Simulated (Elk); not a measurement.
# Does Li2MnO2 carry moments in Elk?, part 2 of 2

Wanted: the moments of Li2MnO2 and the energy gained by spin polarisation.

Elk 11.2.3 (patched build); PBE; all-electron APW+lo, Dirac cores, scalar-relativistic bands.

So far. Step 2 (Start 1: ferro +): After 20 cycles the largest moment stands at 4.50 μB.

### Step 3. Run 2 (no spin polarisation)

This run holds no moments, which gives a state to set the others against.

Input file elk.in:

```
tasks
  0

xctype
  20

rgkmax
  7.0

nempty
  12

swidth
  0.002

epsengy
  1e-05

maxscl
  100

lmaxi
  2

sppath
  './'

avec
  6.03767496818 0.00000000000 0.00000000000
  -3.01883748409 5.22877990225 0.00000000000
  0.00000000000 0.00000000000 10.02121763889

atoms
  3
  'Li.in'
  2
  0.6666666667 0.3333333333 0.3910000000   0.000000 0.000000 0.000000
  0.3333333333 0.6666666667 0.6090000000   0.000000 0.000000 0.000000
  'Mn.in'
  1
  0.0000000000 0.0000000000 0.0000000000   0.000000 0.000000 0.000000
  'O.in'
  2
  0.3333333333 0.6666666667 0.2490000000   0.000000 0.000000 0.000000
  0.6666666667 0.3333333333 0.7510000000   0.000000 0.000000 0.000000

ngridk
  8 8 4
```

Run with:

```
$ OMP_NUM_THREADS=2 elk
```

Numbers of over 12 decimals in the logs are rounded to 6 here.

The program printed:

```text
┌─────────────────────────┐
│ Elk code version 11.2.3 │
└─────────────────────────┘

All units are atomic (Hartree, Bohr, etc.)

┌─────────────────────────────────────────────────┐
│ Ground-state run starting from atomic densities │
└─────────────────────────────────────────────────┘

Lattice vectors :
   6.037674968       0.000000000       0.000000000
  -3.018837484       5.228779902       0.000000000
   0.000000000       0.000000000       10.02121764

Species : 1 (Li)
 parameters loaded from : Li.in
 name : lithium
 nuclear charge    :   -3.000000000
 electronic charge :    3.000000000
 atomic mass :    12652.66898
 muffin-tin radius :    1.778819175
 number of radial points in muffin-tin :    593
 inner part over the whole radius :   0.9844428210E-02
 number on inner part of muffin-tin    :    401
 approximate nuclear radius :   0.4000070961E-04
 number of mesh points to nuclear radius :    148
 atomic positions (lattice), magnetic fields (Cartesian) :
  1 :  -0.33333333  0.33333333  0.39100000    0.00000000  0.00000000  0.00000000
  2 :   0.33333333 -0.33333333 -0.39100000    0.00000000  0.00000000  0.00000000

Species : 2 (Mn)
 parameters loaded from : Mn.in
 name : manganese
 nuclear charge    :   -25.00000000
 electronic charge :    25.00000000
 atomic mass :    100145.9370
 muffin-tin radius :    2.400000000
 number of radial points in muffin-tin :    993
 inner part over the whole radius :   0.9953723401E-02
 number on inner part of muffin-tin    :    700
 approximate nuclear radius :   0.7074591925E-04
 number of mesh points to nuclear radius :    330
 atomic positions (lattice), magnetic fields (Cartesian) :
  1 :   0.00000000  0.00000000  0.00000000    0.00000000  0.00000000  0.00000000

Species : 3 (O)
 parameters loaded from : O.in
 name : oxygen
 nuclear charge    :   -8.000000000
 electronic charge :    8.000000000
 atomic mass :    29165.12205
 muffin-tin radius :    1.778819175
 number of radial points in muffin-tin :    593
 inner part over the whole radius :   0.9995347948E-02
 number on inner part of muffin-tin    :    408
 approximate nuclear radius :   0.5115538663E-04
 number of mesh points to nuclear radius :    173
 atomic positions (lattice), magnetic fields (Cartesian) :
  1 :   0.33333333 -0.33333333  0.24900000    0.00000000  0.00000000  0.00000000
  2 :  -0.33333333  0.33333333 -0.24900000    0.00000000  0.00000000  0.00000000

Total number of atoms per unit cell :    5
Total muffin-tin volume :    152.2128527
 ratio of muffin-tin to unit cell volume :   0.4811281201

Spin treatment :
 spin-unpolarised

Number of Bravais lattice symmetries :   24
Number of crystal symmetries         :   12
Crystal has inversion symmetry
Real symmetric eigensolver will be used

k-point grid :      8     8     4
k-point offset :    0.000000000       0.000000000       0.000000000
k-point set is reduced with full crystal symmetry group
Total number of k-points :       35

Muffin-tin radius times maximum |G+k| :    7.000000000
 using average radius
Maximum |G+k| for APW functions       :    3.678295556
Maximum (1/2)|G+k|²                   :    6.764929099
Maximum |G| for potential and density :    12.00000000
Constant for pseudocharge density :    7
 order of it for each species :   14  14  14
 order of it for pair densities of each species (exact exchange by exxq0 0: 14) :    8  14   8
Radial integration step length :    1

G-vector grid sizes :     24    24    40
Number of G-vectors :     9207

Maximum angular momentum used for
 APW functions            :    8
 outer part of muffin-tin :    6
 inner part of muffin-tin :    2

Number of empty states         :     60
Total number of valence states :     77
Total number of core states    :     14

Third-order local-orbitals added for an l without core states : T
Total number of local-orbitals :     57

Exchange-correlation functional :     20     0     0
 Perdew-Burke-Ernzerhof, Phys. Rev. Lett. 77, 3865 (1996)
 gradient requirement :    1
 generalised gradient approximation (GGA)

Smearing type :    3
 Fermi-Dirac
Smearing width :   0.2000000000E-02
Effective electronic temperature (K) :    631.5500496

Mixing type :    3
 Broyden mixing, J. Phys. A: Math. Gen. 17, L317 (1984)

Kohn-Sham potential initialised from atomic data

┌──────────────────────────────┐
│ Self-consistent loop started │
└──────────────────────────────┘

┌─────────────────┐
│ Loop number : 1 │
└─────────────────┘

Energies :
 Fermi                       :     0.151465
 sum of occupied eigenvalues :     -761.78493550654
 electron kinetic            :      1337.8716831281
 core electron kinetic       :      1170.8923929292
 Coulomb                     :     -2588.9007976327
 Coulomb potential           :     -2005.2825824852
 nuclear-nuclear             :     -203.77563658919
 electron-nuclear            :     -2771.4891770339
 Hartree                     :      386.36401599034
 Madelung                    :     -1586.2595063901
 xc potential                :     -94.374036149434
 exchange                    :     -71.524672992906
 correlation                 :     -1.821725
 electron entropic           :    -0.22669458236278E-02
 total energy                :     -1324.3777790526

Density of states at Fermi energy :    166.9831337
 (states/Hartree/unit cell)

Estimated indirect band gap :   0.4822058067E-02
 from k-point 4 to k-point 5
Estimated direct band gap   :   0.6493640516E-02
 at k-point 4

Charges :
 core                        :    14.00000000
 valence                     :    33.00000000
 interstitial                :    3.429819664
 muffin-tins (core leakage)
  species : 1 (Li)
   atom 1                    :    2.228773423     (   0.000000000    )
   atom 2                    :    2.228773423     (   0.000000000    )
  species : 2 (Mn)
   atom 1                    :    22.96310112     ( -0.2246772741E-06)
  species : 3 (O)
   atom 1                    :    8.074766184     ( -0.2691032757E-06)
   atom 2                    :    8.074766184     ( -0.2691032757E-06)
 total in muffin-tins        :    43.57018034
 total calculated charge     :    46.99869308
 total charge                :    47.00000000
 error                       :   0.1306920156E-02

[... earlier loops left out ...]

┌──────────────────┐
│ Loop number : 22 │
└──────────────────┘

Energies :
 Fermi                       :     0.199801
 sum of occupied eigenvalues :     -757.07390863113
 electron kinetic            :      1337.8414467475
 core electron kinetic       :      1170.7461992847
 Coulomb                     :     -2588.9604310783
 Coulomb potential           :     -2000.2485961606
 nuclear-nuclear             :     -203.77563658919
 electron-nuclear            :     -2776.5957156071
 Hartree                     :      391.41092111800
 Madelung                    :     -1588.8361329980
 xc potential                :     -94.666759217958
 exchange                    :     -71.323084445329
 correlation                 :     -1.832503
 electron entropic           :    -0.24594028738903E-02
 total energy                :     -1324.2770310368

Density of states at Fermi energy :    200.0469640
 (states/Hartree/unit cell)

Estimated indirect band gap :   0.8831939475E-03
 from k-point 4 to k-point 16
Estimated direct band gap   :   0.1693122031E-02
 at k-point 16

Charges :
 core                        :    14.00000000
 valence                     :    33.00000000
 interstitial                :    3.658648935
 muffin-tins (core leakage)
  species : 1 (Li)
   atom 1                    :    2.251994874     (   0.000000000    )
   atom 2                    :    2.251994874     (   0.000000000    )
  species : 2 (Mn)
   atom 1                    :    23.62788993     ( -0.2246775850E-06)
  species : 3 (O)
   atom 1                    :    7.604735691     ( -0.2687077605E-06)
   atom 2                    :    7.604735691     ( -0.2687077605E-06)
 total in muffin-tins        :    43.34135106
 total calculated charge     :    46.99879003
 total charge                :    47.00000000
 error                       :   0.1209968803E-02

┌──────────────────────────────┐
│ Self-consistent loop stopped │
└──────────────────────────────┘

Wrote STATE.OUT
```

Wall time 30 s (2 threads of Arm Neoverse V2, shared host); peak memory 0.09 GiB.

Numbers from this step:

```yaml
density_of_states_at_the_fermi_level: 7.352 states/eV/cell
final_state: non-magnetic (no spin polarisation)
```

It lies 2201 meV a seeded atom over the first start.

### Step 4. Another try

A slip in the input shows what the program catches and what it lets pass.

Input file elk.in:

```
tasks
  0

xctype
  20

rgkmax
  high

nempty
  12

swidth
  0.002

reducebf
  0.6

epsengy
  1e-05

maxscl
  75

lmaxi
  2

spinpol
  .true.

sppath
  './'

avec
  6.03767496818 0.00000000000 0.00000000000
  -3.01883748409 5.22877990225 0.00000000000
  0.00000000000 0.00000000000 10.02121763889

atoms
  3
  'Li.in'
  2
  0.6666666667 0.3333333333 0.3910000000   0.000000 0.000000 0.000000
  0.3333333333 0.6666666667 0.6090000000   0.000000 0.000000 0.000000
  'Mn.in'
  1
  0.0000000000 0.0000000000 0.0000000000   0.000000 0.000000 -0.675000
  'O.in'
  2
  0.3333333333 0.6666666667 0.2490000000   0.000000 0.000000 0.000000
  0.6666666667 0.3333333333 0.7510000000   0.000000 0.000000 0.000000

ngridk
  8 8 4
```

Run with:

```
$ OMP_NUM_THREADS=2 elk
```

The program printed:

```text
┌─────────────────────────────────┐
│ Elk code version 11.2.3 started │
└─────────────────────────────────┘

Error(readinput): error reading from elk.in
Problem occurred in 'rgkmax' block
Check input convention in manual
```

Wall time 0.01 s (2 threads); peak memory 0.05 GiB.

The input was rejected at the start.

The program's message: “Error(readinput): error reading from elk.in”

The fault put into the input: a word for a number.

The value must be typed in digits.

### Step 5. The states side by side

These are free energies at a smearing of 0.0544 eV, so its entropy term is in the differences. They are divided by the number of seeded atoms, so that cells of unlike size compare.

Orders:

```csv
start,final state,typed order kept,energy over the lowest (meV a seeded atom),largest sphere moment (μB),net moment (μB a primitive cell),DOS at the Fermi level (states/eV a primitive cell),mesh matched,CPU time (s)
ferro +,ferromagnetic,yes,0,4.496,5,0,yes,389.7
no spin polarisation,non-magnetic,-,2201,0,0,7.352,yes,57.07
```

### Step 6. Results

```json
{
  "lower run": "with moments",
  "largest site moment": "4.50 μB",
  "energy gained by spin polarisation": "2201 meV a seeded atom"
}
```

The crystal holds moments, up to 4.50 μB, and gains 2201 meV a seeded atom by them. No antiferromagnetic order was tried, so the session says nothing on how the moments order. With a GGA and lmaxo under 10 this build's totals carry angular errors that reach some ten meV an atom in oxides, so smaller differences are in doubt.

[Logs and program files are shortened in this print: banners, set-up blocks, solver, clock and traceback lines can be left out without a mark of their own.]

[Logs are printed without paths, hosts, clocks, repeated set-up lines and the standing remarks that a program may print on its own settings, such as how far it seeks lower states.]

[Hosts, paths, dates, database ids (printed as entryN), source tags and the programs' standing remarks are cut or masked in the printed files.]

[Where a cell is said to come from a database of computed structures, the database is the Materials Project.]
